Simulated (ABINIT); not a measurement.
# SnS2 (P-3m1): changed settings of a GW run in ABINIT

Aim: change inputs of a GW run on SnS2 (P-3m1) and see what moves.

Calculated with ABINIT 10.8.3; PBE and many-body steps on it, plane waves.

**1. The starting structure**

The structure is trigonal, space group P-3m1 (No. 164). Conventional cell: a = 3.646 Å, b = 3.646 Å, c = 5.893 Å, α = 90.00°, β = 90.00°, γ = 120.00°. Sn has 6 S at 2.58 Å nearest. S has 3 Sn at 2.58 Å nearest. Farther neighbours and most contacts between anions are not listed.

 The runs that relaxed it are not among those shown.

**2. Screening, 3×3×2 mesh, 219 bands, screening to 190.5 eV**

This step: ABINIT 10.8.3; RPA screening on PBE, plane waves, norm-conserving pseudopotentials.

The RPA dielectric matrix is built and inverted for each q.

run.abi

```
acell 3*1.0 Angstrom
rprim 
  3.645599877581 0.000000028408 0.000000000000
  -1.822799963392 3.157182091815 0.000000000000
  0.000000000000 0.000000000000 5.893400000000
ntypat 2
znucl 50 16
natom 3
typat 1 2 2
xred 
  0.000000000000 0.000000000000 0.000000000000
  0.333333333333 0.666666666667 0.252321583226
  0.666666666667 0.333333333333 0.747678416774
pp_dirpath "pseudos"
pseudos "Sn.upf, S.upf"
ecut 38
ngkpt 3 3 2
nshiftk 1
shiftk 0 0 0
kptopt 1
chksymbreak 0
istwfk *1
occopt 1
irdwfk 1
optdriver 3
nband 219
ecuteps 7
inclvkb 2
awtr 1
symchi 1
indata_prefix "in"
outdata_prefix "out"
tmpdata_prefix "tmp"
```

Launch:

```sh
> OMP_NUM_THREADS=1 mpirun -n 4 abinit run.abi > log
```

What it wrote:

```text
.Version 10.8.3 of ABINIT. v10.8.2 released Aug 2026.

 Symmetries : space group P-3 m 1 (#164); Bravais hP (primitive hexag.)
[... echo of the input left out ...]
== DATASET  1 ==================================================================
-   mpi_nproc: 4, omp_nthreads: 1 (-1 if OMP is not activated)

--- !DatasetInfo
iteration_state: {dtset: 1, }
dimensions: {natom: 3, nkpt: 6, mband: 219, nsppol: 1, nspinor: 1, nspden: 1, mpw: 5179, }
cutoff_energies: {ecut:  38.0, pawecutdg:  -1.0, }
electrons: {nelect:   3.40000000E+01, charge:   0.00000000E+00, occopt:   1.00000000E+00, tsmear:   1.00000000E-02, }

 SCREENING: Calculation of the susceptibility and dielectric matrices

 Based on a program developped by R.W. Godby, V. Olevano, G. Onida, and L. Reining.
 Incorporated in ABINIT by V. Olevano, G.-M. Rignanese, and M. Torrent.
.Using double precision arithmetic ; gwpc =  8

[... cell and pseudopotentials left out ...]
--------------------------------------------------------------------------------

 ==== K-mesh for the wavefunctions ====
 Number of points in the irreducible wedge :     6
[... list of points left out ...]
 Together with 12 symmetry operations and time-reversal symmetry
 yields    18 points in the full Brillouin Zone.

 ==== Q-mesh for the screening function ====
 Number of points in the irreducible wedge :     6
[... list of points left out ...]
 Together with 12 symmetry operations and time-reversal symmetry
 yields    18 points in the full Brillouin Zone.

 setmesh: FFT mesh size selected  =    24x   24x   45
          total number of points  =        25920

 vcoul_init : cutoff-mode = AUXILIARY_FUNCTION
 q-points for optical limit:   1
     1)      0.000010    0.000020    0.000030

- screening: taking advantage of time-reversal symmetry
- Maximum band index for partially occupied states nbvw = 17
- Remaining bands to be divided among processors   nbcw = 202
- Number of bands treated by each node ~50

 Number of electrons calculated from density =   34.0000; Expected =   34.0000
 average of density, n =  0.074276
 r_s =    1.4758
 omega_plasma =   26.2893 [eV]

 calculating chi0 at frequencies [eV] :
  1    0.000000E+00    0.000000E+00
  2    0.000000E+00    2.628933E+01

--------------------------------------------------------------------------------
  q-point number  1        q = ( 0.000000, 0.000000, 0.000000) [r.l.u.]
--------------------------------------------------------------------------------
[... chi0 elements left out ...]
 For q-point:  0.000010 0.000020 0.000030
  dielectric constant =  11.4009
  dielectric constant without local fields =  13.2739

  Average fulfillment of the sum rule on Im[epsilon] for q-point    1 :     77.83  [%]
[... wings left out ...]
  q-point number  2        q = ( 0.333333, 0.000000, 0.000000) [r.l.u.]
--------------------------------------------------------------------------------
[... chi0 elements left out ...]
  Average fulfillment of the sum rule on Im[epsilon] for q-point    2 :     81.22  [%]

 [... 4 further q-points ...]
```

Run time: 64 s. Hardware: 4 MPI ranks of Intel Xeon Platinum 8259CL at 2.50GHz (Skylake/Cascade Lake), shared host; peak memory 1.2 GiB.

This step gave:

- ε∞ with local fields, on this mesh, along the program's q direction: 11.40
- the same without local fields: 13.27
- plasma frequency: 26.29 eV
- plane waves in the screening matrix: 391

Local fields lower ε∞ by 14 %. On a Γ-centred mesh this coarse the value itself is usually too large, while a short band sum pulls it down.

**3. Base**

The self-energy is evaluated for the states that the input lists, and the levels follow from it, in one-shot runs by the linearised quasiparticle equation.

This step: G0W0 on PBE, plane waves, norm-conserving pseudopotentials.

run.abi, as its differences from that of step 2:

```diff
@@ -24,8 +24,17 @@
 irdwfk 1
-optdriver 3
+optdriver 4
 nband 219
+gwcalctyp 0
+ecutsigx 38
+symsigma 1
+nkptgw 2
+kptgw 
+  0.0000000000 0.0000000000 0.0000000000
+  0.3333333333 0.0000000000 0.5000000000
+bdgw 
+  15 19
+  16 19
 ecuteps 7
-inclvkb 2
-awtr 1
-symchi 1
+irdscr 1
+ppmodel 1
 indata_prefix "in"
```

What it wrote:

```text
.Version 10.8.3 of ABINIT. v10.8.2 released Aug 2026.

 Symmetries : space group P-3 m 1 (#164); Bravais hP (primitive hexag.)
[... echo of the input left out ...]
== DATASET  1 ==================================================================
-   mpi_nproc: 4, omp_nthreads: 1 (-1 if OMP is not activated)

--- !DatasetInfo
iteration_state: {dtset: 1, }
dimensions: {natom: 3, nkpt: 6, mband: 219, nsppol: 1, nspinor: 1, nspden: 1, mpw: 5179, }
cutoff_energies: {ecut:  38.0, pawecutdg:  -1.0, }
electrons: {nelect:   3.40000000E+01, charge:   0.00000000E+00, occopt:   1.00000000E+00, tsmear:   1.00000000E-02, }

 SIGMA: Calculation of the GW corrections

 Based on a program developped by R.W. Godby, V. Olevano, G. Onida, and L. Reining.
 Incorporated in ABINIT by V. Olevano, G.-M. Rignanese, and M. Torrent.
.Using double precision arithmetic ; gwpc =  8

[... cell and pseudopotentials left out ...]
--------------------------------------------------------------------------------

 ==== K-mesh for the wavefunctions ====
 Number of points in the irreducible wedge :     6
[... list of points left out ...]
 Together with 12 symmetry operations and time-reversal symmetry
 yields    18 points in the full Brillouin Zone.

 ==== Q-mesh for screening function ====
 Number of points in the irreducible wedge :     6
[... list of points left out ...]
 Together with 12 symmetry operations and time-reversal symmetry
 yields    18 points in the full Brillouin Zone.

 vcoul_init : cutoff-mode = AUXILIARY_FUNCTION
 q-points for optical limit:   1
     1)      0.000010    0.000020    0.000030
 setmesh: FFT mesh size selected  =    36x   36x   64
          total number of points  =        82944

 Number of electrons calculated from density =   34.0000; Expected =   34.0000
 average of density, n =  0.074276
 r_s =    1.4758
 omega_plasma =   26.2893 [eV]

 === KS Band Gaps ===
  >>>> For spin  1
   Minimum direct gap =   1.9244 [eV], located at k-point      :   0.0000  0.0000  0.0000
   Fundamental gap    =   1.8749 [eV], Top of valence bands at :   0.0000  0.0000  0.0000
                                       Bottom of conduction at :   0.3333  0.0000  0.5000
 SIGMA fundamental parameters:
 PLASMON POLE MODEL  1
 number of plane-waves for SigmaX                 5179
 number of plane-waves for SigmaC and W            391
 number of plane-waves for wavefunctions          5179
 number of bands                                   219
 number of independent spin polarizations            1
 number of spinorial components                      1
 number of k-points in IBZ                           6
 number of q-points in IBZ                           6
 number of symmetry operations                      12
 number of k-points in BZ                           18
 number of q-points in BZ                           18
 number of frequencies for dSigma/dE                 9
 frequency step for dSigma/dE [eV]                0.25
 number of omega for Sigma on real axis              0
 max omega for Sigma on real axis  [eV]           0.00
 zcut for avoiding poles [eV]                     0.10

 EPSILON^-1 parameters (SCR file):
 dimension of the eps^-1 matrix on file            391
 dimension of the eps^-1 matrix used               391
 number of plane-waves for wavefunctions          5179
 number of bands                                   219
 number of q-points in IBZ                           6
 number of frequencies                               2
 number of real frequencies                          1
 number of imag frequencies                          1

 matrix elements of self-energy operator (all in [eV])

 Perturbative Calculation

--- !SelfEnergy_ee
iteration_state: {dtset: 1, }
kpoint     : [   0.000,    0.000,    0.000, ]
spin       : 1
KS_gap     :    1.924
QP_gap     :    2.836
Delta_QP_KS:    0.912
data: !SigmaeeData |
     Band     E0 <VxcDFT>   SigX SigC(E0)      Z dSigC/dE  Sig(E)    E-E0       E
       15   4.423 -13.638 -16.286   1.923   0.768  -0.302 -14.195  -0.557   3.866
       16   4.423 -13.638 -16.286   1.923   0.768  -0.302 -14.195  -0.557   3.866
       17   4.746 -13.501 -16.066   1.800   0.771  -0.298 -14.091  -0.590   4.156
       18   6.671 -13.073  -8.876  -3.792   0.795  -0.258 -12.751   0.322   6.993
       19   8.466 -10.905  -6.205  -4.369   0.806  -0.240 -10.638   0.267   8.733

--- !SelfEnergy_ee
iteration_state: {dtset: 1, }
kpoint     : [   0.333,    0.000,    0.500, ]
spin       : 1
KS_gap     :    2.377
QP_gap     :    3.261
Delta_QP_KS:    0.884
data: !SigmaeeData |
     Band     E0 <VxcDFT>   SigX SigC(E0)      Z dSigC/dE  Sig(E)    E-E0       E
       16   3.696 -12.715 -15.586   2.044   0.771  -0.297 -13.352  -0.637   3.059
       17   4.244 -13.339 -16.038   1.942   0.768  -0.302 -13.921  -0.581   3.662
       18   6.621 -12.867  -8.978  -3.508   0.793  -0.261 -12.565   0.302   6.923
       19   9.731 -11.008  -6.284  -4.420   0.801  -0.248 -10.764   0.244   9.975

== END DATASET(S) ==============================================================
================================================================================

 -outvars: echo values of variables after computation  --------
           etotal      0.0000000000E+00
            nband         219
             nkpt           6
          spgroup         164
 [... the other variables as echoed above ...]

 Calculation completed.
```

Run time: 41 s. Hardware: 4 MPI ranks; peak memory 1.2 GiB.

This step gave:

```
G0W0 gap on the points computed              : 2.767 eV
starting gap on the mesh                     : 1.875 eV
k of the valence top                         : 0, 0, 0
k of the conduction bottom                   : 0.3333, 0, 0.5
Z at the valence top                         : 0.771
Z at the conduction bottom                   : 0.793
least direct G0W0 gap on the computed points : 2.837 eV
```

The gap on the mesh goes from 1.87 eV to 2.77 eV, a correction of +0.89 eV.

**4. Coulomb singularity**

run.abi, as its differences from that of step 3:

```diff
@@ -39,2 +39,3 @@
 ppmodel 1
+gw_icutcoul 7
 indata_prefix "in"
```

What it wrote:

```text
.Version 10.8.3 of ABINIT. v10.8.2 released Aug 2026.

 Symmetries : space group P-3 m 1 (#164); Bravais hP (primitive hexag.)
[... echo of the input left out ...]
== DATASET  1 ==================================================================
-   mpi_nproc: 4, omp_nthreads: 1 (-1 if OMP is not activated)

--- !DatasetInfo
iteration_state: {dtset: 1, }
dimensions: {natom: 3, nkpt: 6, mband: 219, nsppol: 1, nspinor: 1, nspden: 1, mpw: 5179, }
cutoff_energies: {ecut:  38.0, pawecutdg:  -1.0, }
electrons: {nelect:   3.40000000E+01, charge:   0.00000000E+00, occopt:   1.00000000E+00, tsmear:   1.00000000E-02, }

 SIGMA: Calculation of the GW corrections

 Based on a program developped by R.W. Godby, V. Olevano, G. Onida, and L. Reining.
 Incorporated in ABINIT by V. Olevano, G.-M. Rignanese, and M. Torrent.
.Using double precision arithmetic ; gwpc =  8

[... cell and pseudopotentials left out ...]
--------------------------------------------------------------------------------

 ==== K-mesh for the wavefunctions ====
 Number of points in the irreducible wedge :     6
[... list of points left out ...]
 Together with 12 symmetry operations and time-reversal symmetry
 yields    18 points in the full Brillouin Zone.

 ==== Q-mesh for screening function ====
 Number of points in the irreducible wedge :     6
[... list of points left out ...]
 Together with 12 symmetry operations and time-reversal symmetry
 yields    18 points in the full Brillouin Zone.

 vcoul_init : cutoff-mode = AUX_GB
 q-points for optical limit:   1
     1)      0.000010    0.000020    0.000030
 setmesh: FFT mesh size selected  =    36x   36x   64
          total number of points  =        82944

 Number of electrons calculated from density =   34.0000; Expected =   34.0000
[...]
number of omega for Sigma on real axis              0
 max omega for Sigma on real axis  [eV]           0.00
 zcut for avoiding poles [eV]                     0.10

 EPSILON^-1 parameters (SCR file):
 dimension of the eps^-1 matrix on file            391
 dimension of the eps^-1 matrix used               391
 number of plane-waves for wavefunctions          5179
 number of bands                                   219
 number of q-points in IBZ                           6
 number of frequencies                               2
 number of real frequencies                          1
 number of imag frequencies                          1

 matrix elements of self-energy operator (all in [eV])

 Perturbative Calculation

--- !SelfEnergy_ee
iteration_state: {dtset: 1, }
kpoint     : [   0.000,    0.000,    0.000, ]
spin       : 1
KS_gap     :    1.924
QP_gap     :    2.844
Delta_QP_KS:    0.920
data: !SigmaeeData |
     Band     E0 <VxcDFT>   SigX SigC(E0)      Z dSigC/dE  Sig(E)    E-E0       E
       15   4.423 -13.638 -16.485   2.013   0.765  -0.307 -14.276  -0.638   3.785
       16   4.423 -13.638 -16.485   2.013   0.765  -0.307 -14.276  -0.638   3.785
       17   4.746 -13.501 -16.265   1.891   0.768  -0.303 -14.172  -0.670   4.076
[...]
--- !SelfEnergy_ee
iteration_state: {dtset: 1, }
kpoint     : [   0.333,    0.000,    0.500, ]
spin       : 1
KS_gap     :    2.377
QP_gap     :    3.269
Delta_QP_KS:    0.891
data: !SigmaeeData |
     Band     E0 <VxcDFT>   SigX SigC(E0)      Z dSigC/dE  Sig(E)    E-E0       E
[...]
18   6.621 -12.867  -8.978  -3.599   0.790  -0.265 -12.638   0.229   6.850
       19   9.731 -11.008  -6.284  -4.511   0.798  -0.253 -10.838   0.171   9.902

== END DATASET(S) ==============================================================
================================================================================

 -outvars: echo values of variables after computation  --------
           etotal      0.0000000000E+00
            nband         219
             nkpt           6
          spgroup         164
 [... the other variables as echoed above ...]

 Calculation completed.
```

Wall time 42 s (4 MPI ranks); peak memory 1.2 GiB.

This step gave:

- G0W0 gap on the points computed: 2.774 eV
- starting gap on the mesh: 1.875 eV
- k of the valence top: 0, 0, 0
- k of the conduction bottom: 0.3333, 0, 0.5
- Z at the valence top: 0.768
- Z at the conduction bottom: 0.79
- least direct G0W0 gap on the computed points: 2.844 eV

Against G0W0 in ABINIT (3×3×2 mesh, 219 bands, screening to 190.5 eV, Godby-Needs plasmon pole), the gap moves by +0.007 eV.

**5. Side by side**

Times are wall times on 4 MPI ranks of Intel Xeon Platinum 8259CL at 2.50GHz (Skylake/Cascade Lake), shared host, good to a factor of about two. A run's time includes the screening step that it read.

| run | mesh | bands | screening cutoff (eV) | DFT gap (eV) | gap on the mesh (eV) | direct (eV) | ε∞ used | time |
| --- | --- | --- | --- | --- | --- | --- | --- | --- |
| base | 3×3×2 | 219 | 190.5 | 1.875 | 2.767 | 2.837 | 11.40 | 1.8 min |
| Coulomb singularity | 3×3×2 | 219 | 190.5 | 1.875 | 2.774 | 2.844 | 11.40 | 1.8 min |

**6. Results**

```yaml
base: 2.767 eV
coulomb_singularity: 2.774 eV
known_limits: not at the basis limit; no spin-orbit coupling; coarse k mesh
```

**Reading.** Coulomb singularity: +0.007 eV against base (keys changed: gw_icutcoul). Bands and cutoff are finite, so the gap is not at the basis limit. The miss can reach some tenths of an eV and take either sign; the mesh is an error of its own. In the G0W0 runs levels were corrected at 2 k points alone, so a gap called «on the mesh» is the least over those, and an edge elsewhere would be missed. The 3×3×2 mesh is coarse for this cell, which bears on the long-range parts of exchange and screening. The many-body steps are scalar-relativistic: spin-orbit coupling is not in them.

[Paths, hosts, dates, memory and timing lines, banners, echoed tables and standing remarks are left out of the program output.]

[Logs are printed without paths, hosts, clocks, repeated set-up lines and the standing remarks that a program may print on its own settings, such as how far it seeks lower states.]

[Runs of the session that timed out or met a known fault of the program may be left out.]

[Hosts, paths, dates, database ids (printed as entryN), source tags and the programs' standing remarks are cut or masked in the printed files.]

[G0W0 gaps are taken among the corrected bands and points alone; a level outside them can change the order at an edge.]

[Where the unnamed code stands beside ABINIT at settings called matched, ABINIT's density can come from a denser mesh and the files from another edition; pairs whose starting gaps differed by over 0.03 eV were left out, so agreement reads better than it is.]
